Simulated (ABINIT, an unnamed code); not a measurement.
# Quasiparticle gap of Rb3Sb (Fm-3m) in ABINIT, part 2 of 3

How does a plane-wave GW calculation on Rb3Sb (Fm-3m) run from the first input to the gap?

ABINIT 10.8.3; LDA and many-body steps on it, plane waves. Known limits of the many-body steps: not at the basis limit; screening runs away on this mesh; no spin-orbit coupling; coarse k mesh.

So far. Step 2 (Ground state): The gap is indirect, with the least direct gap 0.17 eV higher.

### Step 3. Bands along the symmetry lines

Level of this step: DFT, LDA, plane waves, norm-conserving pseudopotentials (ABINIT).

The cheap functional maps the bands first; the places of the edges decide which points the dearer methods must see.

Input file run.abi:

```
acell 3*1.0 Angstrom
rprim 
  0.000000000000 4.431586290100 4.431586290100
  4.431586290100 0.000000000000 4.431586290100
  4.431586290100 4.431586290100 0.000000000000
ntypat 2
znucl 37 51
natom 4
typat 1 1 1 2
xred 
  0.000000000000 0.000000000000 0.000000000000
  0.750000000000 0.750000000000 0.750000000000
  0.250000000000 0.250000000000 0.250000000000
  0.500000000000 0.500000000000 0.500000000000
pp_dirpath "pseudos"
pseudos "Rb.upf, Sb.upf"
ecut 40
iscf -2
irdden 1
kptopt 0
nkpt 50
kpt 
  0.00000000 0.00000000 0.00000000
  0.06250000 0.00000000 0.06250000
  0.12500000 0.00000000 0.12500000
  0.18750000 0.00000000 0.18750000
  0.25000000 0.00000000 0.25000000
  0.31250000 0.00000000 0.31250000
  0.37500000 0.00000000 0.37500000
  0.43750000 0.00000000 0.43750000
  0.50000000 0.00000000 0.50000000
  0.51562500 0.03125000 0.51562500
  0.53125000 0.06250000 0.53125000
  0.54687500 0.09375000 0.54687500
  0.56250000 0.12500000 0.56250000
  0.57812500 0.15625000 0.57812500
  0.59375000 0.18750000 0.59375000
  0.60937500 0.21875000 0.60937500
  0.62500000 0.25000000 0.62500000
  0.37500000 0.37500000 0.75000000
  0.32812500 0.32812500 0.65625000
  0.28125000 0.28125000 0.56250000
  0.23437500 0.23437500 0.46875000
  0.18750000 0.18750000 0.37500000
  0.14062500 0.14062500 0.28125000
  0.09375000 0.09375000 0.18750000
  0.04687500 0.04687500 0.09375000
  0.00000000 0.00000000 0.00000000
  0.06250000 0.06250000 0.06250000
  0.12500000 0.12500000 0.12500000
  0.18750000 0.18750000 0.18750000
  0.25000000 0.25000000 0.25000000
  0.31250000 0.31250000 0.31250000
  0.37500000 0.37500000 0.37500000
  0.43750000 0.43750000 0.43750000
  0.50000000 0.50000000 0.50000000
  0.50000000 0.46875000 0.53125000
  0.50000000 0.43750000 0.56250000
  0.50000000 0.40625000 0.59375000
  0.50000000 0.37500000 0.62500000
  0.50000000 0.34375000 0.65625000
  0.50000000 0.31250000 0.68750000
  0.50000000 0.28125000 0.71875000
  0.50000000 0.25000000 0.75000000
  0.50000000 0.21875000 0.71875000
  0.50000000 0.18750000 0.68750000
  0.50000000 0.15625000 0.65625000
  0.50000000 0.12500000 0.62500000
  0.50000000 0.09375000 0.59375000
  0.50000000 0.06250000 0.56250000
  0.50000000 0.03125000 0.53125000
  0.50000000 0.00000000 0.50000000
istwfk *1
nband 32
nbdbuf 2
tolwfr 1e-08
nstep 40
prtwf 0
prtvol 0
indata_prefix "in"
outdata_prefix "out"
tmpdata_prefix "tmp"
```

Launch:

```console
$ OMP_NUM_THREADS=1 mpirun -n 4 abinit run.abi > log
```

Numbers of over 12 decimals in the logs are rounded to 6 here.

Log:

```text
.Version 10.8.3 of ABINIT. v10.8.2 released Aug 2026.

 Symmetries : space group Fm -3 m (#225); Bravais cF (face-center cubic)
[... echo of the input left out ...]
== DATASET  1 ==================================================================
-   mpi_nproc: 4, omp_nthreads: 1 (-1 if OMP is not activated)

--- !DatasetInfo
iteration_state: {dtset: 1, }
dimensions: {natom: 4, nkpt: 50, mband: 32, nsppol: 1, nspinor: 1, nspden: 1, mpw: 14232, }
cutoff_energies: {ecut:  40.0, pawecutdg:  -1.0, }
electrons: {nelect:   5.00000000E+01, charge:   0.00000000E+00, occopt:   1.00000000E+00, tsmear:   1.00000000E-02, }

 Real(R)+Recip(G) space primitive vectors, cartesian coordinates (Bohr,Bohr^-1):
 R(1)=  0.0000000  8.3744844  8.3744844  G(1)= -0.0597052  0.0597052  0.0597052
 R(2)=  8.3744844  0.0000000  8.3744844  G(2)=  0.0597052 -0.0597052  0.0597052
 R(3)=  8.3744844  8.3744844  0.0000000  G(3)=  0.0597052  0.0597052 -0.0597052
 Unit cell volume ucvol=  1.1746385E+03 bohr^3
 Angles (23,13,12)=  6.00000000E+01  6.00000000E+01  6.00000000E+01 degrees

 getcut: wavevector=  0.0000  0.0000  0.0000  ngfft=  72  72  72
         ecut(hartree)=     40.000   => boxcut(ratio)=   2.13533

--- Pseudopotential description ------------------------------------------------
- Rb Generated using ONCVPSP code by D. R. Hamann
- 37.00000   9.00000  180309                  znucl, zion, pspdat
12 -1012 2 -1 2226                            pspcod,pspxc,lmax,lloc,mmax
     nproj     2     2     2
  pspatm : epsatm=   34.43095479
         --- l  ekb(1:nproj) -->
             0    9.016699   -0.508289
             1    3.217695   -0.387021
             2    1.152608   -1.054299
 pspatm: atomic psp has been read  and splines computed

- Sb Generated using ONCVPSP code by D. R. Hamann
- 51.00000  23.00000  180309                  znucl, zion, pspdat
12 -1012 2 -1 1416                            pspcod,pspxc,lmax,lloc,mmax
     nproj     2     2     2
  pspatm : epsatm=   28.31692806
         --- l  ekb(1:nproj) -->
[...]
pspatm: atomic psp has been read  and splines computed

--------------------------------------------------------------------------------

================================================================================
 prteigrs : about to open file out_EIG
 Non-SCF case, kpt    1 (  0.00000  0.00000  0.00000), residuals and eigenvalues=
  2.62E-09  3.06E-09  4.11E-09  8.96E-09  3.77E-09  2.12E-09  2.75E-09  2.19E-09
  4.95E-09  8.85E-09  4.65E-09  4.45E-09  4.06E-09  7.04E-09  9.12E-09  3.91E-09
  6.08E-09  9.23E-09  2.41E-09  5.96E-09  9.63E-09  1.33E-09  2.30E-09  2.70E-09
[...]
-5.1344E+00 -3.4109E+00 -3.4109E+00 -3.4109E+00 -9.6369E-01 -9.2884E-01
 -9.2808E-01 -9.0954E-01 -9.0954E-01 -9.0954E-01 -9.0940E-01 -9.0940E-01
 -3.8081E-01 -3.8081E-01 -3.8081E-01 -3.4861E-01 -3.4861E-01 -3.4861E-01
[...]
2.0943E-01  2.5581E-01
[...]
Non-SCF case, kpt   49 (  0.50000  0.03125  0.53125), residuals and eigenvalues=
[...]
2.2437E-01  2.2736E-01
 Non-SCF case, kpt   50 (  0.50000  0.00000  0.50000), residuals and eigenvalues=
[...]
-3.4235E-01 -3.4235E-01 -3.4161E-01 -1.8292E-01  4.1408E-02  7.8590E-02
  7.8590E-02  1.2777E-01  1.3730E-01  2.1404E-01  2.1522E-01  2.2322E-01
  2.2322E-01  2.2764E-01

--- !ResultsGS
iteration_state: {dtset: 1, }
comment   : Summary of ground state results
lattice_vectors:
- [  0.0000000,   8.3744844,   8.3744844, ]
- [  8.3744844,   0.0000000,   8.3744844, ]
- [  8.3744844,   8.3744844,   0.0000000, ]
lattice_lengths: [  11.84331,   11.84331,   11.84331, ]
lattice_angles: [ 60.000,  60.000,  60.000, ] # degrees, (23, 13, 12)
lattice_volume:   1.1746385E+03
convergence: {deltae:  0.000E+00, res2:  0.000E+00, residm:  9.999E-09, diffor:  0.000E+00, }
etotal    :  -3.34186795E+02
entropy   :   0.00000000E+00
fermie    :   7.85903924E-02
cartesian_stress_tensor: null
pressure_GPa: null
xred      :
- [  0.0000E+00,   0.0000E+00,   0.0000E+00, Rb]
- [  7.5000E-01,   7.5000E-01,   7.5000E-01, Rb]
- [  2.5000E-01,   2.5000E-01,   2.5000E-01, Rb]
- [  5.0000E-01,   5.0000E-01,   5.0000E-01, Sb]
cartesian_forces: null
force_length_stats: {min: null, max: null, mean: null, }

 Integrated electronic density in atomic spheres:
 ------------------------------------------------
 Atom  Sphere_radius  Integrated_density
[...]
================================================================================

 ----iterations are completed or convergence reached----

 Mean square residual over all n,k,spin=   52.845E-10; max=  99.985E-10
 reduced coordinates (array xred) for    4 atoms
[...]
0.250000000000      0.250000000000      0.250000000000
       0.500000000000      0.500000000000      0.500000000000

 cartesian coordinates (angstrom) at end:
    1      0.000000     0.000000     0.000000
    2      6.647379     6.647379     6.647379
    3      2.215793     2.215793     2.215793
    4      4.431586     4.431586     4.431586
 length scales=  1.889726125908  1.889726125908  1.889726125908 bohr
              =  1.000000000000  1.000000000000  1.000000000000 angstroms
 prteigrs : about to open file out_EIG
 Eigenvalues (hartree) for nkpt=  50  k points:
 kpt#   1, nband= 32, wtk=  1.00000, kpt=  0.0000  0.0000  0.0000 (reduced coord)
[...]
kpt#   2, nband= 32, wtk=  1.00000, kpt=  0.0625  0.0000  0.0625 (reduced coord)
[...]
kpt#   3, nband= 32, wtk=  1.00000, kpt=  0.1250  0.0000  0.1250 (reduced coord)
[...]
kpt#  49, nband= 32, wtk=  1.00000, kpt=  0.5000  0.0313  0.5313 (reduced coord)
[...]
kpt#  50, nband= 32, wtk=  1.00000, kpt=  0.5000  0.0000  0.5000 (reduced coord)
[...]
-0.34540   -0.34540   -0.34235   -0.34235   -0.34161   -0.18292    0.04141    0.07859
   0.07859    0.12777    0.13730    0.21404    0.21522    0.22322    0.22322    0.22764

== END DATASET(S) ==============================================================
================================================================================

 -outvars: echo values of variables after computation  --------
            nband          32
             nkpt          50
          spgroup         225
 [... the other variables as echoed above ...]

 Calculation completed.
```

Numbers from this step:

* gap: 0.2743 eV
* k of the valence top: 0.5, 0, 0.5
* k of the conduction bottom: 0, 0, 0
* least direct gap: 0.4400 eV

The gap is 0.274 eV, as in the run before at this level.

The electronic bands at the labelled points (eV, zero at the top of the highest filled band):

```csv
point,band 22,band 23,band 24,band 25,band 26,band 27,band 28,band 29
Γ,-7.32,-0.17,-0.17,-0.17,0.27,2.17,2.17,3.52
halfway,-7.20,-1.05,-0.08,-0.08,1.68,2.40,2.60,2.78
X,-7.12,-1.01,0.00,0.00,1.34,1.60,3.69,3.72
halfway,-7.12,-0.96,-0.16,-0.03,1.41,1.80,3.60,3.73
U,-7.12,-0.81,-0.48,-0.10,1.61,2.24,3.48,3.81
jump to K,-7.12,-0.81,-0.48,-0.10,1.61,2.24,3.48,3.81
halfway,-7.19,-0.97,-0.25,-0.19,1.91,2.67,2.83,2.96
Γ,-7.32,-0.17,-0.17,-0.17,0.27,2.17,2.17,3.52
halfway,-7.22,-0.92,-0.21,-0.21,1.65,2.65,2.65,3.05
L,-7.14,-1.13,-0.23,-0.23,2.31,2.85,3.34,3.34
halfway,-7.13,-0.92,-0.44,-0.18,2.05,2.59,3.15,3.39
W,-7.11,-0.62,-0.62,-0.19,1.58,2.77,2.77,3.67
halfway,-7.11,-0.91,-0.23,-0.10,1.47,1.98,3.48,3.73
X,-7.12,-1.01,0.00,0.00,1.34,1.60,3.69,3.72
```

The electronic bands as a text plot (rows in eV, shown from -8.0 to 3.4 only):

```
    3.2 |  ++     +         +++++++++    +++++++++++++++   ++
    2.7 |    +++++         ++++++++        ++++  +++++++++++
    2.2 |+++++++++       ++ ++++   ++++++++    ++++++++     ++
    1.7 |     ++++++++++++++    +++         +++        ++++++ +++
    1.3 |    +     ++++++          ++      +                 ++++
    0.8 |  ++                        +   ++
    0.3 |++                           +++
   -0.2 |********************************************************
   -0.6 |  **            *****   ****    ***          *******
   -1.1 |    ************     ***           ***********      ****
   -1.6 |
   -2.1 |
   -2.5 |
   -3.0 |
   -3.5 |
   -4.0 |
   -4.4 |
   -4.9 |
   -5.4 |
   -5.9 |
   -6.3 |
   -6.8 |
   -7.3 |********************************************************
   -7.8 |
         Γ           X  U|K            Γ         L        W     X
```

### Step 4. Empty states on the mesh, 2×2×2 mesh, 120 bands

The sums over transitions need many empty states on a uniform mesh; this step solves for them.

Input file run.abi:

```
acell 3*1.0 Angstrom
rprim 
  0.000000000000 4.431586290100 4.431586290100
  4.431586290100 0.000000000000 4.431586290100
  4.431586290100 4.431586290100 0.000000000000
ntypat 2
znucl 37 51
natom 4
typat 1 1 1 2
xred 
  0.000000000000 0.000000000000 0.000000000000
  0.750000000000 0.750000000000 0.750000000000
  0.250000000000 0.250000000000 0.250000000000
  0.500000000000 0.500000000000 0.500000000000
pp_dirpath "pseudos"
pseudos "Rb.upf, Sb.upf"
ecut 40
ngkpt 2 2 2
nshiftk 1
shiftk 0 0 0
kptopt 1
chksymbreak 0
iscf -2
irdden 1
istwfk *1
nband 120
nbdbuf 10
tolwfr 1e-09
nstep 60
prtvol 0
indata_prefix "in"
outdata_prefix "out"
tmpdata_prefix "tmp"
```

Log:

```text
.Version 10.8.3 of ABINIT. v10.8.2 released Aug 2026.

 Symmetries : space group Fm -3 m (#225); Bravais cF (face-center cubic)
[... echo of the input left out ...]
== DATASET  1 ==================================================================
-   mpi_nproc: 4, omp_nthreads: 1 (-1 if OMP is not activated)
-    --> not optimal distribution: autoparal keyword recommended in input file <--

--- !DatasetInfo
iteration_state: {dtset: 1, }
dimensions: {natom: 4, nkpt: 3, mband: 120, nsppol: 1, nspinor: 1, nspden: 1, mpw: 14211, }
cutoff_energies: {ecut:  40.0, pawecutdg:  -1.0, }
electrons: {nelect:   5.00000000E+01, charge:   0.00000000E+00, occopt:   1.00000000E+00, tsmear:   1.00000000E-02, }

 Real(R)+Recip(G) space primitive vectors, cartesian coordinates (Bohr,Bohr^-1):
 R(1)=  0.0000000  8.3744844  8.3744844  G(1)= -0.0597052  0.0597052  0.0597052
 R(2)=  8.3744844  0.0000000  8.3744844  G(2)=  0.0597052 -0.0597052  0.0597052
 R(3)=  8.3744844  8.3744844  0.0000000  G(3)=  0.0597052  0.0597052 -0.0597052
 Unit cell volume ucvol=  1.1746385E+03 bohr^3
 Angles (23,13,12)=  6.00000000E+01  6.00000000E+01  6.00000000E+01 degrees

 getcut: wavevector=  0.0000  0.0000  0.0000  ngfft=  72  72  72
         ecut(hartree)=     40.000   => boxcut(ratio)=   2.13533

--- Pseudopotential description ------------------------------------------------
- Rb Generated using ONCVPSP code by D. R. Hamann
- 37.00000   9.00000  180309                  znucl, zion, pspdat
12 -1012 2 -1 2226                            pspcod,pspxc,lmax,lloc,mmax
     nproj     2     2     2
  pspatm : epsatm=   34.43095479
         --- l  ekb(1:nproj) -->
             0    9.016699   -0.508289
             1    3.217695   -0.387021
             2    1.152608   -1.054299
 pspatm: atomic psp has been read  and splines computed

- Sb Generated using ONCVPSP code by D. R. Hamann
- 51.00000  23.00000  180309                  znucl, zion, pspdat
12 -1012 2 -1 1416                            pspcod,pspxc,lmax,lloc,mmax
     nproj     2     2     2
  pspatm : epsatm=   28.31692806
         --- l  ekb(1:nproj) -->
[...]
pspatm: atomic psp has been read  and splines computed

--------------------------------------------------------------------------------

================================================================================
 prteigrs : about to open file out_EIG
 Non-SCF case, kpt    1 (  0.00000  0.00000  0.00000), residuals and eigenvalues=
  5.39E-10  1.79E-10  1.15E-10  9.51E-11  5.17E-10  5.83E-10  6.22E-10  1.53E-10
  1.39E-10  3.72E-10  2.33E-10  3.88E-10  4.59E-10  6.10E-10  5.84E-10  2.64E-10
  3.37E-10  5.63E-10  2.75E-10  5.06E-10  9.77E-10  2.35E-10  3.96E-10  5.23E-10
[...]
-5.1344E+00 -3.4109E+00 -3.4109E+00 -3.4109E+00 -9.6369E-01 -9.2884E-01
 -9.2808E-01 -9.0954E-01 -9.0954E-01 -9.0954E-01 -9.0940E-01 -9.0940E-01
 -3.8081E-01 -3.8081E-01 -3.8081E-01 -3.4861E-01 -3.4861E-01 -3.4861E-01
[...]
1.1874E+00  1.1912E+00  1.2055E+00  1.2055E+00  1.2055E+00  1.2487E+00
  1.2487E+00  1.2487E+00  1.2530E+00  1.2530E+00  1.2534E+00  1.2565E+00
 prteigrs : prtvol=0 or 1, do not print more k-points.

--- !ResultsGS
iteration_state: {dtset: 1, }
comment   : Summary of ground state results
lattice_vectors:
- [  0.0000000,   8.3744844,   8.3744844, ]
- [  8.3744844,   0.0000000,   8.3744844, ]
- [  8.3744844,   8.3744844,   0.0000000, ]
lattice_lengths: [  11.84331,   11.84331,   11.84331, ]
lattice_angles: [ 60.000,  60.000,  60.000, ] # degrees, (23, 13, 12)
lattice_volume:   1.1746385E+03
convergence: {deltae:  0.000E+00, res2:  0.000E+00, residm:  9.959E-10, diffor:  0.000E+00, }
etotal    :  -3.34186795E+02
entropy   :   0.00000000E+00
fermie    :   7.85903924E-02
cartesian_stress_tensor: null
pressure_GPa: null
xred      :
- [  0.0000E+00,   0.0000E+00,   0.0000E+00, Rb]
- [  7.5000E-01,   7.5000E-01,   7.5000E-01, Rb]
- [  2.5000E-01,   2.5000E-01,   2.5000E-01, Rb]
- [  5.0000E-01,   5.0000E-01,   5.0000E-01, Sb]
cartesian_forces: null
force_length_stats: {min: null, max: null, mean: null, }

 Integrated electronic density in atomic spheres:
 ------------------------------------------------
 Atom  Sphere_radius  Integrated_density
[...]
================================================================================

 ----iterations are completed or convergence reached----

 Mean square residual over all n,k,spin=   45.962E-11; max=  99.594E-11
 reduced coordinates (array xred) for    4 atoms
[...]
0.250000000000      0.250000000000      0.250000000000
       0.500000000000      0.500000000000      0.500000000000

 cartesian coordinates (angstrom) at end:
    1      0.000000     0.000000     0.000000
    2      6.647379     6.647379     6.647379
    3      2.215793     2.215793     2.215793
    4      4.431586     4.431586     4.431586
 length scales=  1.889726125908  1.889726125908  1.889726125908 bohr
              =  1.000000000000  1.000000000000  1.000000000000 angstroms
 prteigrs : about to open file out_EIG
 Eigenvalues (hartree) for nkpt=   3  k points:
 kpt#   1, nband=120, wtk=  0.12500, kpt=  0.0000  0.0000  0.0000 (reduced coord)
[...]
1.15875    1.15875    1.15875    1.18740    1.18740    1.19121    1.20554    1.20554
   1.20554    1.24868    1.24868    1.24874    1.25299    1.25300    1.25338    1.25652
 prteigrs : prtvol=0 or 1, do not print more k-points.

== END DATASET(S) ==============================================================
================================================================================

 -outvars: echo values of variables after computation  --------
            nband         120
             nkpt           3
          spgroup         225
 [... the other variables as echoed above ...]

 Calculation completed.
```

This step gave:

* gap: 0.2743 eV
* k of the valence top: 0.5, 0.5, 0
* k of the conduction bottom: 0, 0, 0
* least direct gap: 0.4400 eV
* k points computed: 3
* lowest point of the top converged band, above the valence top: 30.15 eV

On this mesh the gap is 0.274 eV.

### Step 5. Screening, 2×2×2 mesh, 110 bands, screening to 98 eV

The RPA dielectric matrix is built and inverted for each q.

This step: RPA screening on LDA, plane waves, norm-conserving pseudopotentials.

Changes to run.abi since step 4:

```diff
@@ -22,10 +22,11 @@
 chksymbreak 0
-iscf -2
-irdden 1
 istwfk *1
-nband 120
-nbdbuf 10
-tolwfr 1e-09
-nstep 60
-prtvol 0
+occopt 1
+irdwfk 1
+optdriver 3
+nband 110
+ecuteps 3.6
+inclvkb 2
+awtr 1
+symchi 1
 indata_prefix "in"
```

Log:

```text
.Version 10.8.3 of ABINIT. v10.8.2 released Aug 2026.

 Symmetries : space group Fm -3 m (#225); Bravais cF (face-center cubic)
[... echo of the input left out ...]
== DATASET  1 ==================================================================
-   mpi_nproc: 4, omp_nthreads: 1 (-1 if OMP is not activated)

--- !DatasetInfo
iteration_state: {dtset: 1, }
dimensions: {natom: 4, nkpt: 3, mband: 110, nsppol: 1, nspinor: 1, nspden: 1, mpw: 14211, }
cutoff_energies: {ecut:  40.0, pawecutdg:  -1.0, }
electrons: {nelect:   5.00000000E+01, charge:   0.00000000E+00, occopt:   1.00000000E+00, tsmear:   1.00000000E-02, }

 SCREENING: Calculation of the susceptibility and dielectric matrices

 Based on a program developped by R.W. Godby, V. Olevano, G. Onida, and L. Reining.
 Incorporated in ABINIT by V. Olevano, G.-M. Rignanese, and M. Torrent.
.Using double precision arithmetic ; gwpc =  8

[... cell and pseudopotentials left out ...]
--------------------------------------------------------------------------------

 ==== K-mesh for the wavefunctions ====
 Number of points in the irreducible wedge :     3
[... list of points left out ...]
 Together with 48 symmetry operations and time-reversal symmetry
 yields     8 points in the full Brillouin Zone.

 ==== Q-mesh for the screening function ====
 Number of points in the irreducible wedge :     3
[... list of points left out ...]
 Together with 48 symmetry operations and time-reversal symmetry
 yields     8 points in the full Brillouin Zone.

 setmesh: FFT mesh size selected  =    45x   45x   45
          total number of points  =        91125

 vcoul_init : cutoff-mode = AUXILIARY_FUNCTION
 q-points for optical limit:   1
     1)      0.000010    0.000020    0.000030

- screening: taking advantage of time-reversal symmetry
- Maximum band index for partially occupied states nbvw = 25
- Remaining bands to be divided among processors   nbcw = 85
- Number of bands treated by each node ~21

 Number of electrons calculated from density =   50.0000; Expected =   50.0000
 average of density, n =  0.042566
 r_s =    1.7767
 omega_plasma =   19.9016 [eV]

 calculating chi0 at frequencies [eV] :
  1    0.000000E+00    0.000000E+00
  2    0.000000E+00    1.990162E+01

--------------------------------------------------------------------------------
  q-point number  1        q = ( 0.000000, 0.000000, 0.000000) [r.l.u.]
--------------------------------------------------------------------------------
[... chi0 elements left out ...]
 For q-point:  0.000010 0.000020 0.000030
  dielectric constant = 113.9436
  dielectric constant without local fields = 135.8883

  Average fulfillment of the sum rule on Im[epsilon] for q-point    1 :     50.08  [%]
[... wings left out ...]
  q-point number  2        q = ( 0.500000, 0.000000, 0.000000) [r.l.u.]
--------------------------------------------------------------------------------
[... chi0 elements left out ...]
  Average fulfillment of the sum rule on Im[epsilon] for q-point    2 :     55.80  [%]

 [... 1 further q-points ...]
```

Numbers from this step:

```yaml
eps_infinity_with_local_fields_on_this_mesh_along_the_program_s_q_direction: 113.9
the_same_without_local_fields: 135.9
plasma_frequency: 19.90 eV
plane_waves_in_the_screening_matrix: 387
```

Local fields lower ε∞ by 16 %. The value itself is an artefact of the mesh, where one narrow direct gap carries too much weight.

(Part 2 of 3 ends here.)

[Paths, hosts, dates, memory and timing lines, banners, echoed tables and standing remarks are left out of the program output.]

[Logs are printed without paths, hosts, clocks, repeated set-up lines and the standing remarks that a program may print on its own settings, such as how far it seeks lower states.]

[Runs of the session that timed out or met a known fault of the program may be left out.]

[Hosts, paths, dates, database ids (printed as entryN), source tags and the programs' standing remarks are cut or masked in the printed files.]

[G0W0 gaps are taken among the corrected bands and points alone; a level outside them can change the order at an edge.]

[Where the unnamed code stands beside ABINIT at settings called matched, ABINIT's density can come from a denser mesh and the files from another edition; pairs whose starting gaps differed by over 0.03 eV were left out, so agreement reads better than it is.]
